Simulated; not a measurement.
# The self-interstitial O_i (6-fold void) in KSbO3 (R-3) at charge −1

One charge state (−1) of a self-interstitial in KSbO3 (R-3), run in a cell of 40 host atoms with 1 O put in.

Calculated with an electronic-structure code; plane-wave PAW DFT, PBEsol; relaxation and single points of a defect supercell at fixed charge in a uniform background.

### Step 1. The structure

The cell holds 41 atoms: 8 K, 8 Sb and 25 O. Cell: a = 10.831 Å, b = 10.831 Å, c = 6.832 Å, α = 66.7°, β = 66.7°, γ = 60.0°. It derives from KSbO3 (space group R-3). Nearest the centre at fractional (1.000, 0.000, 0.000): O41 at 0.00 Å, O20 at 2.53 Å, O29 at 2.53 Å, O8 at 2.53 Å, O15 at 2.53 Å, O37 at 2.53 Å, O26 at 2.53 Å, Sb4 at 2.99 Å. The cell carries charge −1.

Screening for the image-charge correction: ε∞ = (3.51, 3.51, 2.80), ε0 = (8.56, 8.56, 6.04), computed on the host (DFPT, PBEsol).

The cell's shortest repeat is 6.8 Å.

The total moment is held at 1 μB.

### Step 2. Relaxing the atoms, PBEsol

Each atom starts 0.03 Å or so off its site in a random direction: a symmetric start keeps its symmetry, and would miss off-centre moves and Jahn–Teller distortions. Forces are taken at the zone centre alone. The cell holds 1 electron more than the neutral one, with a uniform background that keeps it neutral on the whole. The electron count is odd, so at least one spin is unpaired; this run locks the moment at 1 μB.

Contents of qm1_M1.relax/input.yaml:

```yaml
crystal:
  lattice:
    - [-5.41551579, 9.3799485, -3.0e-08]
    - [-10.83103158, 0.0, 0.0]
    - [-2.7077579, 1.56332477, 6.0750516]
  atoms:
    - { symbol: K, position: [0.17978212, 0.17978212, 0.92130725] }
    - { symbol: K, position: [0.32021788, 0.32021788, 0.07869275] }
    - { symbol: Sb, position: [0.41805663, 0.41805663, 0.49166023] }
    - { symbol: Sb, position: [0.08194337, 0.08194337, 0.50833977] }
    - { symbol: O, position: [0.0837202, 0.27891697, 0.3106455] }
    - { symbol: O, position: [0.4162798, 0.22108303, 0.6893545] }
    - { symbol: O, position: [0.27891697, 0.48204007, 0.3106455] }
    - { symbol: O, position: [0.22108303, 0.01795993, 0.6893545] }
    - { symbol: O, position: [0.48204007, 0.0837202, 0.3106455] }
    - { symbol: O, position: [0.01795993, 0.4162798, 0.6893545] }
    - { symbol: K, position: [0.17978212, 0.67978212, 0.92130725] }
    - { symbol: K, position: [0.32021788, 0.82021788, 0.07869275] }
    - { symbol: Sb, position: [0.41805663, 0.91805663, 0.49166023] }
    - { symbol: Sb, position: [0.08194337, 0.58194337, 0.50833977] }
    - { symbol: O, position: [0.0837202, 0.77891697, 0.3106455] }
    - { symbol: O, position: [0.4162798, 0.72108303, 0.6893545] }
    - { symbol: O, position: [0.27891697, 0.98204007, 0.3106455] }
    - { symbol: O, position: [0.22108303, 0.51795993, 0.6893545] }
    - { symbol: O, position: [0.48204007, 0.5837202, 0.3106455] }
    - { symbol: O, position: [0.01795993, 0.9162798, 0.6893545] }
    - { symbol: K, position: [0.67978212, 0.17978212, 0.92130725] }
    - { symbol: K, position: [0.82021788, 0.32021788, 0.07869275] }
    - { symbol: Sb, position: [0.91805663, 0.41805663, 0.49166023] }
    - { symbol: Sb, position: [0.58194337, 0.08194337, 0.50833977] }
    - { symbol: O, position: [0.5837202, 0.27891697, 0.3106455] }
    - { symbol: O, position: [0.9162798, 0.22108303, 0.6893545] }
    - { symbol: O, position: [0.77891697, 0.48204007, 0.3106455] }
    - { symbol: O, position: [0.72108303, 0.01795993, 0.6893545] }
    - { symbol: O, position: [0.98204007, 0.0837202, 0.3106455] }
    - { symbol: O, position: [0.51795993, 0.4162798, 0.6893545] }
    - { symbol: K, position: [0.67978212, 0.67978212, 0.92130725] }
    - { symbol: K, position: [0.82021788, 0.82021788, 0.07869275] }
    - { symbol: Sb, position: [0.91805663, 0.91805663, 0.49166023] }
    - { symbol: Sb, position: [0.58194337, 0.58194337, 0.50833977] }
    - { symbol: O, position: [0.5837202, 0.77891697, 0.3106455] }
    - { symbol: O, position: [0.9162798, 0.72108303, 0.6893545] }
    - { symbol: O, position: [0.77891697, 0.98204007, 0.3106455] }
    - { symbol: O, position: [0.72108303, 0.51795993, 0.6893545] }
    - { symbol: O, position: [0.98204007, 0.5837202, 0.3106455] }
    - { symbol: O, position: [0.51795993, 0.9162798, 0.6893545] }
    - { symbol: O, position: [1.0, 0.0, 0.0] }
  host:
    repeats: [2, 2, 1]
    atoms:
      - { symbol: K, position: [0.35956425, 0.35956425, 0.92130725] }
      - { symbol: K, position: [0.64043575, 0.64043575, 0.07869275] }
      # ... 8 more atoms of the perfect host
total_charge: -1
basis:
  ecutwfc: 420
  xc_grid: 2
hamiltonian:
  xc: pbesol
kpoints:
  mp_grid: { grid: [1, 1, 1] }
magnetization:
  spin_polarized: true
  initial_magnetization: 1
  spin_locking: { lock_magnetization: hard }
scf:
  occupations: { method: fixed }
  max_iter: 100
output:
  forces: true
  charged_corrections:
    epsilon: [3.51, 3.51, 2.8]
    static_epsilon: [8.56, 8.56, 6.04]
    defect_position: [1.0, 0.0, 0.0]
relax:
  f_tol: 0.03
  max_steps: 80
  random_displacement: { amplitude: 0.03, seed: 130 }
checkpoint:
  write: "../qm1_M1.relax.run"
  compress: false
  write_wavefunctions: true
  write_every: 100000
```

Launch:

```console
dft run input.yaml --threads 4 --pin off --max-ram 6594MiB --backend cpu --events-out ev --progress --plain --runs-dir out
```

Numbers of over 12 decimals in the logs are rounded to 6 here.

What it wrote:

```text
[... repeated set-up lines and file paths are left out, and long positions are rounded to six places ...]
Engine: dft, aarch64-unknown-linux-gnu
Pseudopotentials: kind: paw
Pseudopotential: K, paw, valence charge 9, recommended cutoff 420 eV (normal), K.paw
Pseudopotential: Sb, paw, valence charge 15, recommended cutoff 420 eV (normal), Sb.paw
Pseudopotential: O, paw, valence charge 6, recommended cutoff 420 eV (normal), O.paw
Functional definition: PBEsol
  exchange = pbesol_x
  correlation = pbesol_c
Crystal: 41 atoms, lattice volume = 617.192 Å³
Basis set: ecut = 420 eV, 12049 PW (Γ), exchange–correlation on 150×150×96 points (8 copies of the dense FFT grid, shifted against one another)
Bands: 213, of which v1, the nominal top of the filled ones, is band 172 counted from 1 (171 counted from 0)
Symmetry: 1 space group operations
k-points: 1
Non-local potential: K, projectors of the file, l = 0: 3, l = 1: 2, l = 2: 2
Non-local potential: Sb, projectors of the file, l = 0: 2, l = 1: 2, l = 2: 2, l = 3: 2
Non-local potential: O, projectors of the file, l = 0: 2, l = 1: 2, l = 2: 1
PAW form: soft (Blöchl's): semilocal exchange-correlation on the pseudo side does not see the compensation charge
PAW frozen core: K, regenerated for the run's functional, and the local potential with it (the file was generated under x = pbe(κ = 0.804, μ = 0.219515), c = pbe(β = 0.066725))
PAW frozen core: Sb, regenerated for the run's functional, and the local potential with it (the file was generated under x = pbe(κ = 0.804, μ = 0.219515), c = pbe(β = 0.066725))
PAW frozen core: O, regenerated for the run's functional, and the local potential with it (the file was generated under x = pbe(κ = 0.804, μ = 0.219515), c = pbe(β = 0.066725))
PAW one-centre angular grid: K, 110 points (default); XC on 64 Gauss nodes
PAW one-centre angular grid: Sb, 590 points (default); XC on 64 Gauss nodes
PAW one-centre angular grid: O, 110 points (default); XC on 64 Gauss nodes
Initial density: superposition of atomic densities (chi_scale 0.1, normalization cell, long waves kept (reshape's long-wave potential 0.24 eV rms))
Starting moments: Σ|m| = 1 μB on 41 of 41 sites
Initial wavefunctions: pseudopotential atomic-orbital guess
Functional: x = pbesol(κ = 0.804, μ = 0.123457), c = pbesol(β = 0.046)
SCF iter   1: F=—  HF=-77422.706890 eV  |F-HF|=—  |Δ(HF+E_count)|=         —  Δρ=3.87e-2 (↑3.74e-2 ↓3.87e-2)  dr2=5.62e1  dr2_m=1.49e-2  M=1.000 μB ∫|m|=1.020 μB  β_m=0.30  ethr=3.10e-3  ⟨swp⟩=7.0  Hψ=1330  notcnv=0  defer=76
preconditioner: auto → Resta (q_TF=auto, 2.474 Å⁻¹)  ε∞=3.8  [insulator: Δε(μ)=0.335 eV  Ē_g=14.000 eV  n_scr=154 (ndim 8)  ℏωp=23.5 eV  f_vac=0.044  ε∞_Penn≈3.8]
spin=Collinear: Resta preconditioning applied to the charge; magnetization (m = ρ↑ − ρ↓) channel mixes plain (no charge-response kernel on spin).
SCF iter   2: F=—  HF=-77413.961173 eV  |F-HF|=—  |Δ(HF+E_count)|=    8.75e0  Δρ=2.91e-2 (↑2.91e-2 ↓2.49e-2)  dr2=2.75e1  dr2_m=6.87e-1  M=1.000 μB ∫|m|=1.041 μB  β_m=0.44  ethr=3.10e-3  ⟨swp⟩=3.5  Hψ=671  notcnv=0  defer=77
SCF iter   3: F=—  HF=-77408.280077 eV  |F-HF|=—  |Δ(HF+E_count)|=    5.68e0  Δρ=3.42e-2 (↑2.63e-2 ↓3.42e-2)  dr2=3.13e1  dr2_m=4.09e-1  M=1.000 μB ∫|m|=1.077 μB  β_m=0.46  ethr=3.10e-3  ⟨swp⟩=3.0  Hψ=649  notcnv=0  defer=77
SCF iter   4: F=—  HF=-77406.436657 eV  |F-HF|=—  |Δ(HF+E_count)|=    1.84e0  Δρ=1.38e-2 (↑1.38e-2 ↓1.31e-2)  dr2=4.69e0  dr2_m=1.28e-2  M=1.000 μB ∫|m|=1.110 μB  β_m=0.43  ethr=3.10e-3  ⟨swp⟩=3.0  Hψ=669  notcnv=0  defer=77
SCF iter   5: F=—  HF=-77405.833310 eV  |F-HF|=—  |Δ(HF+E_count)|=   6.03e-1  Δρ=9.81e-3 (↑9.81e-3 ↓9.52e-3)  dr2=2.50e0  dr2_m=3.21e-3  M=1.000 μB ∫|m|=1.113 μB  β_m=0.72  ethr=1.37e-3  ⟨swp⟩=2.0  Hψ=468  notcnv=0  defer=78
SCF iter   6: F=—  HF=-77405.359584 eV  |F-HF|=—  |Δ(HF+E_count)|=   4.74e-1  Δρ=4.85e-3 (↑4.85e-3 ↓4.84e-3)  dr2=8.20e-1  dr2_m=1.26e-3  M=1.000 μB ∫|m|=1.111 μB  β_m=0.64  ethr=7.28e-4  ⟨swp⟩=2.5  Hψ=665  notcnv=0  defer=78
SCF iter   7: F=—  HF=-77405.294167 eV  |F-HF|=—  |Δ(HF+E_count)|=   6.54e-2  Δρ=2.46e-2 (↑2.64e-3 ↓2.46e-2)  dr2=4.03e0  dr2_m=9.21e-1  M=1.000 μB ∫|m|=2.793 μB  β_m=0.82  ethr=2.39e-4  ⟨swp⟩=2.0  Hψ=663  notcnv=0  defer=79  recentre
SCF iter   8: F=—  HF=-77405.272081 eV  |F-HF|=—  |Δ(HF+E_count)|=   2.21e-2  Δρ=2.31e-2 (↑2.61e-3 ↓2.31e-2)  dr2=3.75e0  dr2_m=8.31e-1  M=1.000 μB ∫|m|=2.802 μB  β_m=0.61  ethr=2.39e-4  ⟨swp⟩=2.0  Hψ=364  notcnv=0  defer=68
SCF iter   9: F=—  HF=-77405.271830 eV  |F-HF|=—  |Δ(HF+E_count)|=   2.51e-4  Δρ=2.08e-2 (↑1.27e-3 ↓2.08e-2)  dr2=3.43e0  dr2_m=6.51e-1  M=1.000 μB ∫|m|=2.818 μB  β_m=0.70  ethr=2.39e-4  ⟨swp⟩=2.0  Hψ=511  notcnv=0  defer=69
SCF iter  10: F=—  HF=-77405.276369 eV  |F-HF|=—  |Δ(HF+E_count)|=   4.54e-3  Δρ=6.99e-3 (↑6.90e-4 ↓6.99e-3)  dr2=5.58e-1  dr2_m=6.32e-2  M=1.000 μB ∫|m|=1.174 μB  β_m=0.83  ethr=2.39e-4  ⟨swp⟩=2.0  Hψ=461  notcnv=0  defer=66
SCF iter  11: F=—  HF=-77405.267385 eV  |F-HF|=—  |Δ(HF+E_count)|=   8.98e-3  Δρ=7.18e-3 (↑3.24e-4 ↓7.18e-3)  dr2=5.24e-1  dr2_m=7.10e-2  M=1.000 μB ∫|m|=1.185 μB  β_m=0.92  ethr=1.63e-4  ⟨swp⟩=1.0  Hψ=460  notcnv=0  defer=66
SCF iter  12: F=—  HF=-77405.259350 eV  |F-HF|=—  |Δ(HF+E_count)|=   8.04e-3  Δρ=6.91e-3 (↑2.81e-4 ↓6.91e-3)  dr2=3.96e-1  dr2_m=6.70e-2  M=1.000 μB ∫|m|=1.242 μB  β_m=0.75  ethr=1.53e-4  ⟨swp⟩=1.0  Hψ=360  notcnv=0  defer=66
SCF iter  13: F=—  HF=-77405.272787 eV  |F-HF|=—  |Δ(HF+E_count)|=   1.34e-2  Δρ=1.90e-2 (↑2.05e-4 ↓1.90e-2)  dr2=3.17e0  dr2_m=5.12e-1  M=1.000 μB ∫|m|=2.834 μB  β_m=0.72  ethr=1.16e-4  ⟨swp⟩=1.5  Hψ=361  notcnv=0  defer=66  recentre
SCF iter  14: F=—  HF=-77405.268211 eV  |F-HF|=—  |Δ(HF+E_count)|=   4.58e-3  Δρ=1.97e-2 (↑2.44e-4 ↓1.97e-2)  dr2=2.87e0  dr2_m=5.53e-1  M=1.000 μB ∫|m|=2.762 μB  β_m=0.46  ethr=1.16e-4  ⟨swp⟩=1.0  Hψ=410  notcnv=0  defer=66
SCF iter  15: F=—  HF=-77405.267990 eV  |F-HF|=—  |Δ(HF+E_count)|=   2.21e-4  Δρ=1.85e-2 (↑1.21e-4 ↓1.85e-2)  dr2=3.06e0  dr2_m=4.88e-1  M=1.000 μB ∫|m|=2.826 μB  β_m=0.27  ethr=1.16e-4  ⟨swp⟩=1.0  Hψ=360  notcnv=0  defer=66
SCF iter  16: F=—  HF=-77405.260954 eV  |F-HF|=—  |Δ(HF+E_count)|=   7.04e-3  Δρ=1.82e-2 (↑7.86e-5 ↓1.82e-2)  dr2=3.05e0  dr2_m=4.67e-1  M=1.000 μB ∫|m|=2.839 μB  β_m=0.07  ethr=1.16e-4  ⟨swp⟩=1.0  Hψ=360  notcnv=0  defer=66
SCF iter  17: F=—  HF=-77405.259452 eV  |F-HF|=—  |Δ(HF+E_count)|=   1.50e-3  Δρ=1.78e-2 (↑1.39e-4 ↓1.78e-2)  dr2=2.96e0  dr2_m=4.47e-1  M=1.000 μB ∫|m|=2.826 μB  β_m=0.11  ethr=1.16e-4  ⟨swp⟩=1.0  Hψ=360  notcnv=0  defer=66
[...]
relax step  16: F+E_penalty+E_count = -77406.85789164 eV  Δ(F+E_penalty+E_count) = -2.513e-2 eV  max|allowed force component| = 1.217e-1 eV/Å  Δτ_max = 0.2000 Å  (9 SCF iters, dr2 threshold 1.83e-6 eV, accepted)
relax step  17: F+E_penalty+E_count = -77406.86223984 eV  Δ(F+E_penalty+E_count) = -4.348e-3 eV  max|allowed force component| = 1.137e-1 eV/Å  Δτ_max = 0.0577 Å  (8 SCF iters, dr2 threshold 1.70e-6 eV, accepted)
relax step  18: F+E_penalty+E_count = -77406.87326533 eV  Δ(F+E_penalty+E_count) = -1.103e-2 eV  max|allowed force component| = 1.945e-1 eV/Å  Δτ_max = 0.1889 Å  (9 SCF iters, dr2 threshold 1.13e-5 eV, accepted)
relax step  19: F+E_penalty+E_count = -77406.91116293 eV  Δ(F+E_penalty+E_count) = -3.790e-2 eV  max|allowed force component| = 2.302e-1 eV/Å  Δτ_max = 0.1952 Å  (8 SCF iters, dr2 threshold 3.30e-5 eV, accepted)
relax step  20: F+E_penalty+E_count = -77406.88072388 eV  Δ(F+E_penalty+E_count) = +3.044e-2 eV  max|allowed force component| = 7.765e-1 eV/Å  Δτ_max = 0.1332 Å  (7 SCF iters, dr2 threshold 5.30e-5 eV, rejected (line search))
relax step  21: F+E_penalty+E_count = -77406.93295514 eV  Δ(F+E_penalty+E_count) = -2.179e-2 eV  max|allowed force component| = 1.893e-1 eV/Å  Δτ_max = 0.0666 Å  (11 SCF iters, accepted)
relax step  22: F+E_penalty+E_count = -77406.93789168 eV  Δ(F+E_penalty+E_count) = -4.937e-3 eV  max|allowed force component| = 1.100e-1 eV/Å  Δτ_max = 0.0197 Å  (6 SCF iters, dr2 threshold 2.42e-5 eV, accepted)
relax step  23: F+E_penalty+E_count = -77406.94023682 eV  Δ(F+E_penalty+E_count) = -2.345e-3 eV  max|allowed force component| = 1.849e-2 eV/Å  Δτ_max = 0.0218 Å  (6 SCF iters, dr2 threshold 4.08e-6 eV, accepted)
iter 1 solved again at ethr=5.05e-10 eV; its pass at ethr=3.10e-3 eV (dr2=1.73e-6 eV) is discarded
SCF iter   1: F=—  HF=-77406.940237 eV  |F-HF|=—  |Δ(HF+E_count)|=         —  Δρ=1.07e-5 (↑1.07e-5 ↓9.12e-6)  dr2=1.73e-6  dr2_m=7.34e-8  M=1.000 μB ∫|m|=1.144 μB  β_m=0.30  ethr=5.05e-10  ⟨swp⟩=1.0  Hψ=1058  notcnv=0  defer=66
SCF iter   2: F=—  HF=-77406.940237 eV  |F-HF|=—  |Δ(HF+E_count)|=   9.49e-8  Δρ=7.23e-6 (↑5.26e-6 ↓7.23e-6)  dr2=5.02e-7  dr2_m=9.52e-8  M=1.000 μB ∫|m|=1.144 μB  β_m=0.34  ethr=5.05e-10  ⟨swp⟩=2.0  Hψ=559  notcnv=0  defer=66
SCF iter   3: F=—  HF=-77406.940237 eV  |F-HF|=—  |Δ(HF+E_count)|=   1.83e-7  Δρ=4.34e-6 (↑4.34e-6 ↓4.24e-6)  dr2=2.59e-7  dr2_m=3.84e-8  M=1.000 μB ∫|m|=1.144 μB  β_m=0.64  ethr=1.46e-10  ⟨swp⟩=2.0  Hψ=463  notcnv=0  defer=66
SCF iter   4: F=-77406.940238 eV  HF=-77406.940238 eV  |F-HF|=1.86e-8  |Δ(HF+E_count)|=   3.06e-7  Δρ=1.34e-6 (↑1.23e-6 ↓1.34e-6)  dr2=3.61e-8  dr2_m=6.10e-10  M=1.000 μB ∫|m|=1.144 μB  ethr=2.92e-11  ⟨swp⟩=2.0  Hψ=1331  notcnv=0
SCF 24 converged in 4 iterations: F = -77406.940238 eV  dr2 = 3.61e-8
relax step  24: F+E_penalty+E_count = -77406.94023777 eV  Δ(F+E_penalty+E_count) = -9.446e-7 eV  max|allowed force component| = 1.874e-2 eV/Å  Δτ_max = 0.0000 Å  (4 SCF iters, accepted)
NSCF: frozen V_eff on 1 k-points
the band table was solved once a step of the walk had ended and its energy, with any forces and stress, was formed, with the checks that follow a solve (1976 applications of the Hamiltonian). They found nothing against the state; [...]
SCF converged after 4 iterations
Magnetization: 1.0000 μB (172.0000 up, 171.0000 down)
Absolute magnetization: 1.1458 μB (∫|ρ↑−ρ↓|, with the PAW one-centre terms)
Spin contamination: 0.0049 ħ² per cell (⟨S²⟩ above its minimum at these occupations)
Per-site moments (μB) at R_I (Å): [(-5.0848521420869276e-5, 1.061028), (1.8585522307039703e-5, 1.059909), (-2.3489690372509078e-6, 0.824059), [... 38 left out ...]
Free energy (F): -77406.940238 eV
Harris-Foulkes:  -77406.940238 eV  (|F-HF|=1.86e-8)
Internal energy: -77406.940238 eV  (E = F + TS)
E sigma→0 (E₀):  -77406.940238 eV
Fermi energy:    6.380796 (↑ 6.380796, ↓ 6.091022) eV
--- Per-component energies (eV) ---
  E_band       = -2409.193664
  E_kinetic    = 8108.823286
  E_local      = -31131.594891  (includes V_loc(G=0)·N_el)
  E_nonlocal   = 4301.255231
  E_hartree    = 12976.220111
  E_xc         = -4003.842244
  E_vxc        = -4441.782262  (∫ρ·V_xc dr)
  E_paw        = -45970.393103  (= ΣΔE_a)
  E_vpaw       = -5198.396153  (= ΣTr[D̂ρ^β])
  E_aug_tail   = 0.060248  (compensation charges beyond the density's cutoff)
  E_ewald      = -21691.869011
  E_core_change = 4.400135  (= ΣΔE_core)
  E_smearing   = -0.000000  (= −TS)
  E_closure    = 0.000000  (closes the sum)
  E_deformation_potential = -14.965622  (in the stress; not in F)
  Σ components = -77406.940238   (vs F -77406.940238, Δ=0.00e0)
--- Forces (eV/Å), atoms counted from 1 ---
  atom   1  K     -0.01873932    -0.00228744     0.00230693
  atom   2  K     -0.00169966    -0.00316917    -0.00086086
  [... 1 atom left out ...]
  atom   4  Sb    -0.00037914     0.01578006    -0.00267493
  [... 3 atoms left out ...]
  atom   8  O      0.00981754    -0.00126865    -0.00639422
  [... 6 atoms left out ...]
  atom  15  O      0.00252437    -0.00873411     0.00613955
  [... 4 atoms left out ...]
  atom  20  O      0.01077243     0.01571296     0.00976328
  [... 1 atom left out ...]
  atom  22  K      0.00015517    -0.00418116     0.00106993
  [... 3 atoms left out ...]
  atom  26  O     -0.00851793    -0.00643823    -0.00147019
  [... 2 atoms left out ...]
  atom  29  O      0.00083949    -0.01206671     0.00575319
  [... 3 atoms left out ...]
  atom  33  Sb    -0.00764823    -0.01032227     0.01562652
  [... 3 atoms left out ...]
  atom  37  O     -0.00413310     0.00194464     0.00311228
  [... 3 atoms left out ...]
  atom  41  O     -0.00315289     0.00042297     0.00701358
  max |Σ_I F_I| component: 6.35e-5 eV/Å
--- Charged-cell corrections in eV (Makov–Payne, q = -1.000 e, ε = [8.560, 8.560, 6.040]) ---
  F (periodic)     = -77406.940238  (uncorrected; the corrections below are reported, never added to it)
  E_corr1          = +0.313522  (monopole, q²α_M/2ε̄L, of the cell on which ε is isotropic)
  F Makov-Payne    = -77406.626715  (F + E_corr1; no measured alignment; for a localised charge, not one spread in a band: unchecked)
  no potential alignment in this run, which stands beside a crystal: run the host's input off dft write-host-input, and read the two finished runs by dft place-levels (neither reads a slab, a wire or a sheet, whose cell leaves a vacuum)
--- Band table (eV) ---
  k-point 0 ↑: bands = ["-22.4015", "-22.3914", "-22.3626", "-22.3453", [... 205 left out ...] "15.0597", "15.1532", "15.4783", "15.5083"]
  k-point 0 ↓: bands = ["-22.4015", "-22.3914", "-22.3626", "-22.3454", [... 205 left out ...] "15.0830", "15.1653", "15.4814", "15.5126"]
--- Relaxed structure (24 steps of the walk, 22 accepted, 0 SCFs on fresh bases) ---
  F+E_penalty+E_count = -77406.94023777 eV   max|allowed force component| = 1.874e-2 eV/Å
  atoms:
    - { symbol: K, position: [0.175196, 0.181461, 0.926865] }
    - { symbol: K, position: [0.317802, 0.315486, 0.090776] }
    [... 1 atom left out ...]
    - { symbol: Sb, position: [0.080740, 0.076886, 0.521484] }
    [... 3 atoms left out ...]
    - { symbol: O, position: [0.219824, 0.014667, 0.699474] }
    [... 6 atoms left out ...]
    - { symbol: O, position: [0.065271, 0.780353, 0.296818] }
    [... 4 atoms left out ...]
    - { symbol: O, position: [0.135937, 0.854839, 0.538252] }
    [... 1 atom left out ...]
    - { symbol: K, position: [0.815893, 0.328082, 0.084387] }
    [... 3 atoms left out ...]
    - { symbol: O, position: [0.919294, 0.227053, 0.705397] }
    [... 2 atoms left out ...]
    - { symbol: O, position: [0.964006, 0.097654, 0.333538] }
    [... 3 atoms left out ...]
    - { symbol: Sb, position: [0.923266, 0.917166, 0.510454] }
    [... 3 atoms left out ...]
    - { symbol: O, position: [0.780295, 0.982900, 0.329083] }
    [... 3 atoms left out ...]
    - { symbol: O, position: [0.955063, -0.036999, -0.235670] }
```

Run time: 2.5 min. Hardware: 4 threads of Arm Neoverse V2, shared host; peak memory 1.1 GiB.

(Part 1 of 2 ends here.)

[Logs are printed without paths, hosts, clocks, repeated set-up lines and the standing remarks that a program may print on its own settings, such as how far it seeks lower states.]

[Hosts, paths, dates, database ids (printed as entryN), source tags and the programs' standing remarks are cut or masked in the printed files.]

[A defect's name tells the site on which it was built; relaxed atoms can leave that site.]

[For some hosts the program warned that the k-mesh of the response run may be too coarse for force constants and the static dielectric constant; such warnings are not shown here.]
